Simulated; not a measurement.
## What goes wrong in a band-gap calculation: SnS (Pnma)

How do typical input mistakes show in the output? The test case is SnS (Pnma).

Method: DFT, PBE, plane waves, PAW.

### Step 1. The starting structure

The structure is orthorhombic, space group Pnma (No. 62). Conventional cell: a = 11.200 Å, b = 3.987 Å, c = 4.334 Å, α = 90.00°, β = 90.00°, γ = 90.00°. Sn has 3 S at 2.63 to 2.67 Å nearest. Nearest to S lie 3 Sn at 2.63 to 2.67 Å. Farther neighbours and most contacts between anions are not listed.

The cell and positions come from the Crystallography Open Database and are kept as given unless a step says otherwise. The default PAW set here is soft_2. Its files were made with PBE.

### Step 2. The sound run: PBE bands

The cheap functional maps the bands first; the places of the edges decide which points the dearer methods must see.

File input.yaml:

```yaml
crystal:
  lattice:
    - [11.2, 0.0, 0.0]
    - [0.0, 3.987, 0.0]
    - [0.0, 0.0, 4.334]
  atoms:
    - { symbol: Sn, position: [0.1194, 0.25, 0.1198] }
    - { symbol: Sn, position: [0.3806, 0.75, 0.6198] }
    - { symbol: Sn, position: [0.6194, 0.25, 0.3802] }
    - { symbol: Sn, position: [0.8806, 0.75, 0.8802] }
    - { symbol: S, position: [0.8508, 0.25, 0.4793] }
    - { symbol: S, position: [0.6492, 0.75, 0.9793] }
    - { symbol: S, position: [0.3508, 0.25, 0.0207] }
    - { symbol: S, position: [0.1492, 0.75, 0.5207] }
kpoints:
  mp_grid: { grid: [2, 6, 6] }
  band_path:
    path:
      - [[0.0, 0.0, 0.0], [0.5, 0.0, 0.0], [0.5, 0.5, 0.0], [0.0, 0.5, 0.0], [0.0, 0.0, 0.0], [0.0, 0.0, 0.5], [0.5, 0.0, 0.5], [0.5, 0.5, 0.5], [0.0, 0.5, 0.5], [0.0, 0.0, 0.5]]
      - [[0.5, 0.0, 0.0], [0.5, 0.0, 0.5]]
      - [[0.0, 0.5, 0.0], [0.0, 0.5, 0.5]]
      - [[0.5, 0.5, 0.0], [0.5, 0.5, 0.5]]
    npoints: 10
hamiltonian:
  xc: pbe
scf:
  occupations: { method: fermi_dirac, width: 0.02 }
  n_extra_bands: 6
output:
  eigenvalues: true
  write_density: true
  write_potential: true
  elf: true
  volumetric_format: npy
```

Run with:

```
$ dft run input.yaml --threads 3 --pin off --max-ram 92160MiB --backend cuda --events-out ev --progress --plain --runs-dir out --devices 1 --max-vram 13GiB
```

Numbers of over 12 decimals in the logs are rounded to 6 here.

Log:

```text
scf.n_extra_bands = 6 over 40 filled bands (N_el = 80.0): the run solves 46 bands
GPUs: using 1 of 1 available (devices: 1).
Engine: dft, x86_64-unknown-linux-gnu
Pseudopotentials: kind: paw
Pseudopotential: Sn, paw, valence charge 14, recommended cutoff 420 eV (normal), Sn.paw
Pseudopotential: S, paw, valence charge 6, recommended cutoff 420 eV (normal), S.paw
Functional definition: PBE
  parameter kappa = 0.804
  parameter beta = 0.066725
  exchange = pbe_x(kappa = kappa, mu = beta*pi^2/3)
  correlation = pbe_c(beta = beta)
device memory: the entry about to start is reckoned to put 3.2 GiB on a device that reports 43.6 GiB free (of which the cap on the GPU budget leaves the run 13.0 GiB)
GPU FFT provider: cuFFT
GPU libraries: cuBLAS 13.8.2, cuFFT 12.4.0, cuSOLVER 12.3.4
Crystal: 8 atoms, lattice volume = 193.532 Å³
Basis set: ecut = 420 eV, 3783 PW (Γ)
Bands: 46, of which v1, the nominal top of the filled ones, is band 40 counted from 1 (39 counted from 0)
Symmetry: 8 space group operations
Space group: Pnma (ITA 62), of the structure as read, at distance tolerance 5.8e-5 Å
k-points: 32 of 72
Non-local potential: Sn, projectors of the file, l = 0: 2, l = 1: 2, l = 2: 2, l = 3: 2
Non-local potential: S, projectors of the file, l = 0: 2, l = 1: 2, l = 2: 2
PAW form: soft (Blöchl's): semilocal exchange-correlation on the pseudo side does not see the compensation charge
PAW one-centre angular grid: Sn, 590 points (default); XC on 64 Gauss nodes
PAW one-centre angular grid: S, 110 points (default); XC on 64 Gauss nodes
Initial density: superposition of atomic densities (neutral atoms: chi_scale 0, normalization atom), corrected by the library's trained network
Initial wavefunctions: pseudopotential atomic-orbital guess
GPU buffer pool allocated for 60750 grid points (all kernels)
GPU transforms: local potential and band sums: pruned to the plane-wave sphere, on 75×27×30
Functional: x = pbe(κ = 0.804, μ = 0.219515), c = pbe(β = 0.066725)
SCF iter   1: F=—  HF=-27708.662742 eV  |F-HF|=—  |Δ(HF+E_count)|=         —  Δρ=1.59e-3  dr2=7.12e-3  ethr=1.77e-3  ⟨swp⟩=8.0  Hψ=6262  notcnv=0
preconditioner: auto → Resta (q_TF=auto, 2.355 Å⁻¹)  ε∞=3.2  [insulator: Δε(μ)=0.835 eV  Ē_g=15.927 eV  σ=0.020 eV  W_gap=1.00  n_scr=48 (ndim 8)  ℏωp=23.9 eV  f_vac=0.000  D(μ)=0.00/eV (n_scr^D=0)  ε∞_Penn≈3.2]
SCF iter   2: F=—  HF=-27708.659161 eV  |F-HF|=—  |Δ(HF+E_count)|=   3.58e-3  Δρ=7.11e-4  dr2=7.38e-4  ethr=8.90e-6  ⟨swp⟩=2.8  Hψ=3235  notcnv=0  defer=32
SCF iter   3: F=—  HF=-27708.659640 eV  |F-HF|=—  |Δ(HF+E_count)|=   4.79e-4  Δρ=3.39e-4  dr2=1.51e-4  ethr=9.23e-7  ⟨swp⟩=2.0  Hψ=2648  notcnv=0  defer=32
SCF iter   4: F=—  HF=-27708.659957 eV  |F-HF|=—  |Δ(HF+E_count)|=   3.17e-4  Δρ=7.98e-5  dr2=9.84e-6  ethr=1.89e-7  ⟨swp⟩=2.0  Hψ=1952  notcnv=0  defer=32
SCF iter   5: F=—  HF=-27708.659928 eV  |F-HF|=—  |Δ(HF+E_count)|=   2.90e-5  Δρ=1.25e-5  dr2=2.66e-7  ethr=1.23e-8  ⟨swp⟩=3.0  Hψ=2720  notcnv=0  defer=32
SCF iter   6: F=-27708.659928 eV  HF=-27708.659928 eV  |F-HF|=1.93e-8  |Δ(HF+E_count)|=   2.07e-7  Δρ=4.07e-6  dr2=2.60e-8  ethr=1.25e-10  ⟨swp⟩=7.9  Hψ=4607  notcnv=0
SCF 1 converged in 6 iterations: F = -27708.659928 eV  dr2 = 2.60e-8
[...]
device memory: the entry about to start is reckoned to put 2.9 GiB on a device that reports 54.0 GiB free (of which the cap on the GPU budget leaves the run 13.0 GiB)
NSCF: frozen V_eff on 124 k-points
SCF converged after 6 iterations
Free energy (F): -27708.659928 eV
Harris-Foulkes:  -27708.659928 eV  (|F-HF|=1.93e-8)
Internal energy: -27708.659928 eV  (E = F + TS)
E sigma→0 (E₀):  -27708.659928 eV
Fermi energy:    8.656579 eV
--- Per-component energies (eV) ---
  E_band       = -404.401759
  E_kinetic    = 1169.336215
  E_local      = -4299.851483  (includes V_loc(G=0)·N_el)
  E_nonlocal   = -16.180061
  E_hartree    = 2451.399988
  E_xc         = -1921.448271
  E_vxc        = -736.194805  (∫ρ·V_xc dr)
  E_paw        = -18936.445670  (= ΣΔE_a)
  E_vpaw       = -1424.312041  (= ΣTr[D̂ρ^β])
  E_aug_tail   = 0.000005  (compensation charges beyond the density's cutoff)
  E_ewald      = -6155.470652
  E_smearing   = -0.000000  (= −TS)
  E_closure    = -0.000000  (closes the sum)
  Σ components = -27708.659928   (vs F -27708.659928, Δ=0.00e0)
--- Band table (eV; the first three rows and the last of 32) ---
  k-point 0: bands = [... 36 lower, 6.3707, 7.0901, 7.4852, 7.7476, 9.2228, 11.2099, 11.2556, 11.3259, ... 2 higher]
  k-point 1: bands = [... 36 lower, 6.5281, 7.1666, 7.6078, 7.7486, 9.3977, 10.3822, 11.3090, 11.3590, ... 2 higher]
  k-point 2: bands = [... 36 lower, 6.8623, 7.7240, 7.7466, 8.1754, 9.4699, 10.0906, 10.1473, 10.5241, ... 2 higher]
  k-point 31: bands = [... 36 lower, 6.6244, 6.6244, 6.6244, 6.6244, 10.9280, 10.9280, 10.9280, 10.9280, ... 2 higher]
```

Run time: 13 s. Hardware: 1 × NVIDIA H100 80GB HBM3 (shared by 6 runs) with 3 threads of AMD EPYC 7R13 (Zen 3), shared host; peak memory 1 GiB.

Numbers from this step:

```yaml
filled_bands: 40
gap: 0.7719 eV
valence_top_at: k = (0.000, 0.000, 0.450)
conduction_bottom_at: k = (0.000, 0.333, 0.000)
least_direct_gap: 0.9329 eV
```

The gap is indirect, with the least direct gap 0.16 eV higher.

### Step 3. Faulty input 1

input.yaml, the sections that differ from step 2:

```yaml
kpoints:
  mp_grid: { grid: [3, 3, 3] }
output:
  eigenvalues: true
# crystal, hamiltonian, scf: as in step 2
```

Log:

```text
[...]
GPUs: using 1 of 1 available (devices: 1).
[...]
GPU FFT provider: cuFFT
GPU libraries: cuBLAS 13.8.2, cuFFT 12.4.0, cuSOLVER 12.3.4
Crystal: 8 atoms, lattice volume = 193.532 Å³
Basis set: ecut = 420 eV, 3783 PW (Γ)
Bands: 46, of which v1, the nominal top of the filled ones, is band 40 counted from 1 (39 counted from 0)
Symmetry: 8 space group operations
[...]
k-points: 8 of 27
[...]
GPU buffer pool allocated for 60750 grid points (all kernels)
[...]
SCF iter   1: F=—  HF=-27708.687686 eV  |F-HF|=—  |Δ(HF+E_count)|=         —  Δρ=1.57e-3  dr2=5.01e-3  ethr=1.77e-3  ⟨swp⟩=7.0  Hψ=1494  notcnv=0
[...]
SCF iter   6: F=-27708.686212 eV  HF=-27708.686212 eV  |F-HF|=1.31e-8  |Δ(HF+E_count)|=   1.74e-7  Δρ=3.37e-6  dr2=2.34e-8  ethr=1.25e-10  ⟨swp⟩=8.0  Hψ=1111  notcnv=0
SCF 1 converged in 6 iterations: F = -27708.686212 eV  dr2 = 2.34e-8
[...]
SCF converged after 6 iterations
Free energy (F): -27708.686212 eV
[...]
Internal energy: -27708.686212 eV  (E = F + TS)
E sigma→0 (E₀):  -27708.686212 eV
Fermi energy:    8.622810 eV
[...]
--- Band table (eV; the first three rows and the last of 8) ---
  k-point 0: bands = [... 36 lower, 6.3792, 7.0853, 7.4815, 7.7449, 9.2163, 11.2128, 11.2615, 11.3284, ... 2 higher]
  k-point 1: bands = [... 36 lower, 6.8587, 7.7219, 7.7452, 8.1755, 9.4684, 10.0870, 10.1460, 10.5182, ... 2 higher]
  k-point 2: bands = [... 36 lower, 6.8132, 7.3658, 7.3941, 8.0908, 9.0699, 10.0118, 10.2495, 10.2660, ... 2 higher]
  k-point 7: bands = [... 36 lower, 6.1341, 6.5677, 6.9762, 7.3286, 10.1438, 11.0106, 11.2705, 11.3165, ... 2 higher]
```

Wall time 7 s (1 × NVIDIA H100 80GB HBM3 (shared by 6 runs) with 3 threads); peak memory 0.92 GiB; 6 s of CPU time.

It printed:

- Fermi energy: 8.623 eV
- gap: 0.8944 eV
- least direct gap: 0.9791 eV

Question: What is the fault?

The run ended normally, though the input holds a fault or crude settings.

The fault: gap read off a coarse mesh, no band path. The gap is then the least over a few points, which may miss the edges; the density is rough too. The gap by band count reads 0.89 eV against 0.77 eV.

### Step 4. Faulty input 2

input.yaml, the sections that differ from step 3:

```yaml
kpoints:
  mp_grid: { grid: [2, 6, 6] }
  band_path:
    path:
      - [0.0, 0.0, 0.0]
      - [0.5, 0.0, 0.0]
      - [0.5, 0.5, 0.0]
      - [0.0, 0.5, 0.0]
      - [0.0, 0.0, 0.5]
      - [0.5, 0.0, 0.5]
      - [0.5, 0.5, 0.5]
      - [0.0, 0.5, 0.5]
      - [0.0, 0.0, 0.45]
      - [0.0, 0.3333333333, 0.0]
      - [0.0, 0.3, 0.0]
    npoints: 1
scf:
  occupations: { method: fermi_dirac, width: 0.05 }
  n_extra_bands: 6
  max_iter: 60
total_charge: -1
# crystal, hamiltonian, output: as in step 3
```

Log:

```text
[...]
GPUs: using 1 of 1 available (devices: 1).
[...]
GPU FFT provider: cuFFT
GPU libraries: cuBLAS 13.8.2, cuFFT 12.4.0, cuSOLVER 12.3.4
Crystal: 8 atoms, lattice volume = 193.532 Å³
Basis set: ecut = 420 eV, 3783 PW (Γ)
Bands: 47, of which v1, the nominal top of the filled ones, is band 41 counted from 1 (40 counted from 0)
Symmetry: 8 space group operations
[...]
k-points: 32 of 72
[...]
GPU buffer pool allocated for 60750 grid points (all kernels)
[...]
SCF iter   1: F=—  HF=-27699.757178 eV  |F-HF|=—  |Δ(HF+E_count)|=         —  Δρ=2.31e-2  dr2=1.08e0  ethr=1.77e-3  ⟨swp⟩=8.4  Hψ=6409  notcnv=0
[...]
SCF iter   9: F=-27699.204482 eV  HF=-27699.204482 eV  |F-HF|=2.71e-9  |Δ(HF+E_count)|=   3.92e-8  Δρ=1.84e-6  dr2=9.63e-9  ethr=1.23e-10  ⟨swp⟩=5.0  Hψ=4487  notcnv=0
SCF 1 converged in 9 iterations: F = -27699.204482 eV  dr2 = 9.63e-9
[...]
NSCF: frozen V_eff on 11 k-points
SCF converged after 9 iterations
Free energy (F): -27699.204482 eV
[...]
Internal energy: -27699.186761 eV  (E = F + TS)
E sigma→0 (E₀):  -27699.195622 eV
Entropy (-TS):   -0.017722 eV (-2.215 meV/atom)
Fermi energy:    9.659640 eV
[...]
--- Band table (eV; the first three rows and the last of 32) ---
  k-point 0: bands = [... 37 lower, 7.0308, 7.4205, 7.6876, 9.1406, 11.0824, 11.1286, 11.2370, 11.5473, ... 2 higher]
  k-point 1: bands = [... 37 lower, 7.1022, 7.5511, 7.6883, 9.3135, 10.2870, 11.1940, 11.2711, 11.3057, ... 2 higher]
  k-point 2: bands = [... 37 lower, 7.6624, 7.6944, 8.1175, 9.3692, 10.0114, 10.0504, 10.4540, 10.7406, ... 2 higher]
  k-point 31: bands = [... 37 lower, 6.5608, 6.5608, 6.5608, 10.8365, 10.8365, 10.8365, 10.8365, 12.7185, ... 2 higher]
```

The job ended after 6 s (1 × NVIDIA H100 80GB HBM3 (shared by 6 runs) with 3 threads; peak memory 0.96 GiB).

It printed:

* Fermi energy: 9.660 eV

What is wrong here?

The run ended normally, though the input holds a fault or crude settings.

The fault: a charged cell. The added or removed charge fills or empties states, and the cell is no longer the neutral crystal; it is another system.

### Step 5. Faulty input 3

input.yaml, the sections that differ from step 4:

```yaml
kpoints:
  mp_grid: { grid: [2, 6, 6] }
scf:
  occupations: { method: fixed }
  n_extra_bands: 6
  mixing_beta: 0.3
# crystal, hamiltonian, output: as in step 4
# total_charge: removed
```

Run with:

```
$ dft run input.yaml --threads 3 --pin off --max-ram 92160MiB --backend cpu --events-out ev --progress --plain --runs-dir out
```

Log:

```text
Error: YAML parse error: error: line 22 column 3: unknown field `mixing_beta`, expected one of max_iter, algorithm, n_extra_bands, self_checks, convergence, lower_state_search, omitted_lower_state_checks, lower_solution_reach, mixing, occupations, eigensolver, initial_density, exx
  --> <input>:22:3
   |
20 |   occupations: { method: fixed }
21 |   n_extra_bands: 6
22 |   mixing_beta: 0.3
   |   ^ unknown field `mixing_beta`, expected one of max_iter, algorithm, n_extra_bands, self_checks, convergence, lower_state_search, omitted_lower_state_checks, lower_solution_reach, mixing, occupations, eigensolver, initial_density, exx
23 | output:
24 |   eigenvalues: true
   |
```

Elapsed: 0.04 s, on 3 threads; peak memory 0.027 GiB.

Question: What is wrong here?

The run ended with an error.

The program's message: “Error: YAML parse error: error: line 22 column 3: unknown field `mixing_beta`, expected one of max_iter, algorithm, n_extra_bands, self_checks, convergence, lower_state_search, omitted_lower_state_che …”

The fault: a key or word of another program. The word belongs to another program; here the wavefunction cutoff is basis.ecutwfc, the mesh kpoints.mp_grid and the screened hybrid hse06.

### Step 6. Outcome

| Quantity | Value |
| --- | --- |
| sound run | gap 0.77 eV |
| gap read off a coarse mesh, no band path | converged, gap 0.89 eV |
| a charged cell | converged |
| a key or word of another program | refused |

What this shows: 1 of the 3 faulty inputs ran to the end and printed a gap: a normal exit is no proof of a sound input, and warnings, forces and pressure in the log are worth a look.

[Paths, hosts, dates, memory and timing lines, banners, echoed tables and standing remarks are left out of the program output.]

[Logs are printed without paths, hosts, clocks, repeated set-up lines and the standing remarks that a program may print on its own settings, such as how far it seeks lower states.]

[Runs of the session that timed out or met a known fault of the program may be left out.]

[Cells called generated may have been cut or substituted from an entry of the Crystallography Open Database or the Materials Project.]

[Hosts, paths, dates, database ids (printed as entryN), source tags and the programs' standing remarks are cut or masked in the printed files.]
